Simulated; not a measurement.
## Formation energy and levels of the substitutional impurity Sb_O in Al2O3 (R-3c)

Aim: at which Fermi levels does Sb_O in Al2O3 (R-3c) change its charge? The model is a cell of 80 host atoms with 1 O taken out and 1 Sb put in.

Method: place-levels on PBEsol runs: charge-transition levels and formation energies with image-charge correction and potential alignment at the atomic sites; PAW set soft_1.

Experimental background.

For Al2O3, alpha (corundum) (high-purity reference sample), “Multi-petahertz electron interference in Cr:Al2O3 solid-state material” (2018, pmc:5906618) quotes earlier work: band gap (optical band gap of host from absorption) 8.7 eV [literature value quoted for a high-purity sample; optical absorption edge, temperature …].

Report form: the programs' logs are mostly left out.

In doubt: warnings of the run leave room for a lower electronic state (in some of the runs), so energies may not be the lowest and differences between runs may mislead.

**1. The structure**

The cell holds 80 atoms: 32 Al, 47 O and 1 Sb. Cell: a = 10.278 Å, b = 10.278 Å, c = 10.278 Å, α = 55.3°, β = 55.3°, γ = 55.3°. It derives from Al2O3 (space group R-3c). Nearest the centre at fractional (0.625, 0.278, 0.472): Sb49 at 0.00 Å, Al2 at 1.86 Å, Al41 at 1.86 Å, Al53 at 1.97 Å, Al54 at 1.97 Å, O16 at 2.53 Å, O80 at 2.53 Å, O58 at 2.62 Å.

Structure file:

The host's dielectric constants go in as inputs: (3.29, 3.29, 3.26) for the electrons alone, (9.66, 9.66, 11.75) with the ions, from a response run on this crystal (DFPT, PBEsol) at that run's own cell.

The cell's shortest repeat is 9.5 Å.

**2. The runs of each charge state**

A transition level is the Fermi level at which two charge states cost the same, so each charge needs its own total energy, at its own relaxed structure.

Each atom starts 0.05 Å or so off its site in a random direction: a symmetric start keeps its symmetry, and would miss off-centre moves and Jahn–Teller distortions. Forces are taken at one point at (¼, ¼, ¼). The cell holds 1 electron more than the neutral one, with a uniform background that keeps it neutral on the whole.

The sampling was tested on the host first: at the k-points planned (1x1x1 shifted 0.25 0.25 0.25) its energy lies 0.004 eV an atom from the dense-mesh value, under the bound of 0.02 eV set for this test; that bounds the host's error, not the defect's.

One state's input; the others differ in charge, spin, start and seed, and in occupations where the table says so.

qm1.relax/input.yaml

```yaml
crystal:
  lattice:
    - [2.38665266, 1.37793456, 4.33762254]
    - [-2.38665266, 1.37793456, 4.33762254]
    - [0.0, -2.75586912, 4.33762254]
  atoms:
    - { symbol: Al, position: [0.6479532, 0.6479532, 0.6479532] }
    - { symbol: Al, position: [0.8520468, 0.8520468, 0.8520468] }
    - { symbol: Al, position: [0.1479532, 0.1479532, 0.1479532] }
    - { symbol: Al, position: [0.3520468, 0.3520468, 0.3520468] }
    - { symbol: O, position: [0.44416831, 0.05583169, 0.75] }
    - { symbol: O, position: [0.94416831, 0.25, 0.55583169] }
    - { symbol: O, position: [0.05583169, 0.75, 0.44416831] }
    - { symbol: O, position: [0.75, 0.44416831, 0.05583169] }
    - { symbol: O, position: [0.25, 0.55583169, 0.94416831] }
    - { symbol: O, position: [0.55583169, 0.94416831, 0.25] }
  supercell: [2, 2, 2]
  defects: [{ substitution: { at: 48, symbol: Sb } }]
total_charge: -1
basis:
  ecutwfc: 420
  xc_grid: 2
hamiltonian:
  xc: pbesol
  pseudopotentials: { kind: paw, paw: { folder: soft_1 }, xc_functional: pbe }
kpoints:
  mp_grid: { grid: [1, 1, 1], shift: [0.25, 0.25, 0.25] }
scf:
  occupations: { method: fixed }
  max_iter: 60
output:
  forces: true
  charged_corrections: { epsilon: [3.29, 3.29, 3.26], static_epsilon: [9.66, 9.66, 11.75] }
relax:
  f_tol: 0.02
  max_steps: 80
  random_displacement: { amplitude: 0.05, seed: 4634 }
checkpoint:
  write: "../qm1.relax.run"
  compress: false
  write_wavefunctions: true
  write_every: 100000
```

The run is started by

```bash
$ dft run input.yaml --threads 4 --pin off --max-ram 7536MiB --backend cpu --events-out ev --progress --plain --runs-dir out
```

Defect states can disperse in a cell of this size, so the energy is taken again at a 2×2×2 shifted mesh, on the relaxed structure.

The run of this state that the levels use, under PBEsol:

qm1.point/input.yaml

```yaml
crystal:
  checkpoint: "../qm1.relax.run"
  host: checkpoint
total_charge: -1
basis:
  ecutwfc: 420
  xc_grid: 2
hamiltonian:
  xc: pbesol
  pseudopotentials: { kind: paw, paw: { folder: soft_1 }, xc_functional: pbe }
kpoints:
  mp_grid: { grid: [2, 2, 2], shift: [0.5, 0.5, 0.5] }
scf:
  occupations: { method: fermi_dirac, width: 0.01 }
  max_iter: 60
output:
  forces: true
  eigenvalues: true
  charged_corrections:
    epsilon: [3.29, 3.29, 3.26]
    static_epsilon: [9.66, 9.66, 11.75]
    defect_position: [0.625, 0.277916, 0.472084]
  eigenstates: { localisation: true }
  populations: true
  band_densities: [{ bands: [v1, v1] }, { bands: [c1, c1] }]
  write_density: true
  write_potential: true
  volumetric_format: npy
checkpoint:
  read: "../qm1.relax.run"
  write: "../qm1.point.run"
  compress: false
  write_wavefunctions: false
  write_every: 100000
```

Relaxations under PBEsol at one point at (¼, ¼, ¼); times on 4 threads of Arm Neoverse V1, shared host:

```
charge  moment (μB)  occupations    outcome  steps  largest displacement against the far atoms (Å)     time
    −1            0        fixed  converged      9                                            0.91     86 s
     0            1        fixed  converged     11                                            1.06  3.1 min
    +1            0        fixed  converged     17                                            1.17  3.1 min
    +1            2        fixed  converged     16                                            1.17  4.8 min
```

Single points under PBEsol at a 2×2×2 shifted mesh; times on 4 threads of Arm Neoverse V1, shared host:

```
charge  moment (μB)  occupations    outcome     time
    −1            0  fermi-dirac  converged     70 s
     0            1  fermi-dirac  converged  2.3 min
    +1            0  fermi-dirac  converged     64 s
    +1            2  fermi-dirac  converged  2.5 min
```

Distances (Å) from Sb49 to the nearest atoms after relaxation with PBEsol:

```
charge  moment (μB)       1.       2.       3.       4.       5.       6.
    −1            0  Al 2.26  Al 2.28  Al 2.32  Al 2.41   O 2.72   O 2.77
     0            1  Al 2.31  Al 2.32  Al 2.35   O 2.49  Al 2.52   O 2.71
    +1            0   O 2.15  Al 2.33  Al 2.36  Al 2.39   O 2.66  Al 2.67
    +1            2  Al 2.33  Al 2.38  Al 2.43   O 2.44   O 2.55  Al 2.59
```

**3. Placing the levels, PBEsol**

A charged cell interacts with its images and the background, and its potential has another zero than the host's. place-levels removes the first by a point-charge model, screened by the static dielectric constant since the ions have relaxed around the charge, and the second by comparing potentials at atoms far from the defect.

The host is a run of the defect-free crystal in the same cutoffs, grids and k-points, so that basis and sampling errors cancel in part in the differences. The host is run in a cell of 10 atoms on a matching mesh. Its band edges are searched through the zone by a band path, so the gap is smaller than, or equal to, that on the mesh. Chemical potentials are energies per atom of O (O2 molecule) and Sb (A7 rhombohedral), run with the same functional and cutoff.

levels.point.yaml

```yaml
host:
  run: host.point.run
states: [qm1.point.run, q0_M1.point.run, qp1.point.run, qp1_M2.point.run]
geometry_from:
  qm1.point.run: qm1.relax.run
  q0_M1.point.run: q0_M1.relax.run
  qp1.point.run: qp1.relax.run
  qp1_M2.point.run: qp1_M2.relax.run
  host.point.run: host.relax.run
chemical_potentials:
  O:
    energy: -558.291301
    dataset: <sha256 of the dataset>
  Sb:
    energy: -6408.164209
    dataset: <sha256 of the dataset>
epsilon: [3.29, 3.29, 3.26]
static_epsilon: [9.66, 9.66, 11.75]
vertical:
  - { from: qm1.point.run, to: qm1.point_neutral.run }
  - { from: qp1.point.run, to: qp1.point_neutral.run }
  - { from: qp1_M2.point.run, to: qp1_M2.point_neutral.run }
```

The run is started by

```bash
$ dft place-levels levels.point.yaml -- --threads 4 --pin off --max-ram 7536MiB
```

Wall time 0.5 s (4 threads of Arm Neoverse V1, shared host).

Levels between the charges placed, in eV above the valence top:

```
        gap (eV)  (+1/0)  (0/−1)
PBEsol      6.04    4.00    4.31
```

Corrections by state:

```
charge  moment (μB)  image terms and alignment (eV)  band filling (eV)                                ε used  over the lowest of its charge, as the program ranks them, band filling apart (eV)
    +1          0.0                           0.555                  -  principal values (9.66, 9.66, 11.75)                                                                              0.000
     0          1.0                           0.000                  -                                     -                                                                              0.000
    −1          0.0                          -0.171                  -  principal values (9.66, 9.66, 11.75)                                                                              0.000
    +1          2.0                           0.579                  -  principal values (9.66, 9.66, 11.75)                                                                              0.708
```

The charged structures listed were also run neutral, and place-levels reads from each pair, by the potential or the spins, how wide the charge is by which they differ; that can be the carrier of either run.

```
charge  rms radius (Å)  spread where it is widest against the cell (Å)  wide from (Å)  reading
    +1             1.8                                            1.38           1.36     wide
    −1             1.7                                            1.21           1.36   narrow
```

The neutral runs of these pairs need not share the spin of the lowest neutral state, and very wide values only mean spread over the cell.

From the program's caveats on the states, each cut to its opening words:

- charge +1: it parts from the run at its places by a charge that spreads by about 1.4 Å along one vector (1.4 Å or more is wide), by its potential at epsilon [3.29, 3.29, [...]
- charge +1: its alignment with the host at atomic sites is doubtful: the mean over the far sites moves by -0.0514 eV from their farther parts to their nearer, more than [...]
- charge +1: its displacements don't fall off away from the defect: farther atoms stand 0.058 Å off the host's places
- charge 0 (1 μB): its alignment with the host at atomic sites is doubtful: the mean over the far sites moves by -0.0714 eV from their farther parts to their nearer, more than [...]
- charge 0 (1 μB): its displacements don't fall off away from the defect: farther atoms stand 0.038 Å off the host's places
- charge −1: its alignment with the host at atomic sites is doubtful: the mean over the far sites moves by -0.0774 eV from their farther parts to their nearer, more than [...]
- charge −1: its displacements don't fall off away from the defect: farther atoms stand 0.045 Å off the host's places
- charge +1 (2 μB): its alignment with the host at atomic sites is doubtful: the mean over the far sites moves by -0.0717 eV from their farther parts to their nearer, more than [...]
- charge +1 (2 μB): its displacements don't fall off away from the defect: farther atoms stand 0.043 Å off the host's places

The host's formation energy from the elements is -3.093 eV per atom; it sets how far the chemical potentials can move.

Limit set by the element alone; other compounds of these elements are not counted. Chemical potentials from the elements' reference states: Al 0.00 eV, O -5.15 eV, Sb 0.00 eV. Formation energy by charge state (Al-rich; gap 6.04 eV):

```
charge  at valence top (eV)  at conduction bottom (eV)  correction included (eV)
    +1                 7.12                      13.16                      0.55
     0                11.12                      11.12                      0.00
    −1                15.42                       9.39                     -0.17
```

```csv
Fermi level (eV),lowest formation energy (eV)
0.00,7.12
0.55,7.67
1.10,8.21
1.65,8.76
2.19,9.31
2.74,9.86
3.30,10.41
3.84,10.96
4.39,11.03
4.94,10.48
5.49,9.93
6.04,9.39
```

Limit set by the element alone; other compounds of these elements are not counted. Chemical potentials from the elements' reference states: O 0.00 eV, Al -7.73 eV, Sb 0.00 eV. Formation energy by charge state (O-rich; gap 6.04 eV):

```
charge  at valence top (eV)  at conduction bottom (eV)  correction included (eV)
    +1                12.27                      18.31                      0.55
     0                16.27                      16.27                      0.00
    −1                20.58                      14.54                     -0.17
```

Fermi level (eV), lowest formation energy (eV) and a bar from the least value:
```
     0.00      12.27 
     0.55      12.82 ####
     1.10      13.37 ########
     1.65      13.92 #############
     2.19      14.47 #################
     2.74      15.01 #####################
     3.30      15.57 #########################
     3.84      16.12 #############################
     4.39      16.19 ##############################
     4.94      15.64 ##########################
     5.49      15.09 ######################
     6.04      14.54 #################
```

**4. The same at the relaxations' own k-points**

The relaxations' own energies give the levels at their sampling, for comparison.

levels.relax_mesh.yaml

```yaml
host:
  run: host.relax.run
states: [qm1.relax.run, q0_M1.relax.run, qp1.relax.run, qp1_M2.relax.run]
chemical_potentials:
  O:
    energy: -558.291301
    dataset: <sha256 of the dataset>
  Sb:
    energy: -6408.164209
    dataset: <sha256 of the dataset>
```

The run is started by

```bash
$ dft place-levels levels.relax_mesh.yaml -- --threads 4 --pin off --max-ram 7536MiB
```

It took 0.15 s on 4 threads.

Levels between neighbouring charges, in eV above the valence top:

```
                        gap (eV)  (+1/0)  (0/−1)
one point at (¼, ¼, ¼)      6.04    4.01    4.32
  a 2×2×2 shifted mesh      6.04    4.00    4.31
```

Going from one point at (¼, ¼, ¼) to a 2×2×2 shifted mesh moves the levels that carry no band-filling term by up to 0.01 eV and formation energies against the elements by up to 0.02 eV.

**5. Outcome**

```
gap of the host                                                          : 6.04 eV (PBEsol)
level (plus 1/0)                                                         : 4.00 eV above the valence top
level (0/minus 1)                                                        : 4.31 eV above the valence top
lowest of the charges placed, just above the valence top (0.02 eV)       : +1
lowest of the charges placed, just below the conduction bottom (0.02 eV) : −1
lowest formation energy at mid-gap of the charges run, Al-rich           : 10.14 eV
lowest formation energy at mid-gap of the charges run, O-rich            : 15.29 eV
```

In words: Of the charges placed (−1, 0 and +1), the lowest changes at 4.00 eV (+1/0) and 4.31 eV (0/−1) above the valence top, in a gap of 6.04 eV. Charges above +1 and below −1 were not placed, so these runs say nothing of levels that involve them. States placed: +1 at 0 μB and 2 μB; 0 at 1 μB; −1 at 0 μB. Other spin states or structures, where not listed, weren't placed. Sb is taken at its element; compounds, which aren't counted here, bound the chemical potentials and would shift these formation energies. Going from one point at (¼, ¼, ¼) to a 2×2×2 shifted mesh moves the levels that carry no band-filling term by up to 0.01 eV and formation energies against the elements by up to 0.02 eV. The program doubts the alignment of potentials for at least one state, a sign that the cell is small. Keep in mind: PBEsol makes the gap too small and tends to spread out bound carriers; where a gas molecule sets a chemical potential or the host's formation energy, its binding is uncorrected; spin–orbit coupling, which can matter with heavy atoms, is left out.

Calculation against experiment:

| quantity | measured | PBEsol |
| --- | --- | --- |
| band gap (least gap of the host; the measured gap is an optical one, which needn't be the least gap) (eV) | 8.7 | 6.04 (-2.66 eV) |

Measured values from pmc:5906618 (2018).

**Verdict.** The band gap is off by -2.66 eV. Local and semilocal functionals usually give gaps below the measured ones. An optical gap can lie under the band gap by the exciton's binding. Zero-point and thermal motion shift the measured gap.

[Logs are printed without paths, hosts, clocks, repeated set-up lines and the standing remarks that a program may print on its own settings, such as how far it seeks lower states.]

[Hosts, paths, dates, database ids (printed as entryN), source tags and the programs' standing remarks are cut or masked in the printed files.]

[Where a table of states has a column of steps, it counts the stored structures, which are thinned; the runs took as many ionic steps or more.]

[A defect's name tells the site on which it was built; relaxed atoms can leave that site.]

[For some hosts the program warned that the k-mesh of the response run may be too coarse for force constants and the static dielectric constant; such warnings are not shown here.]
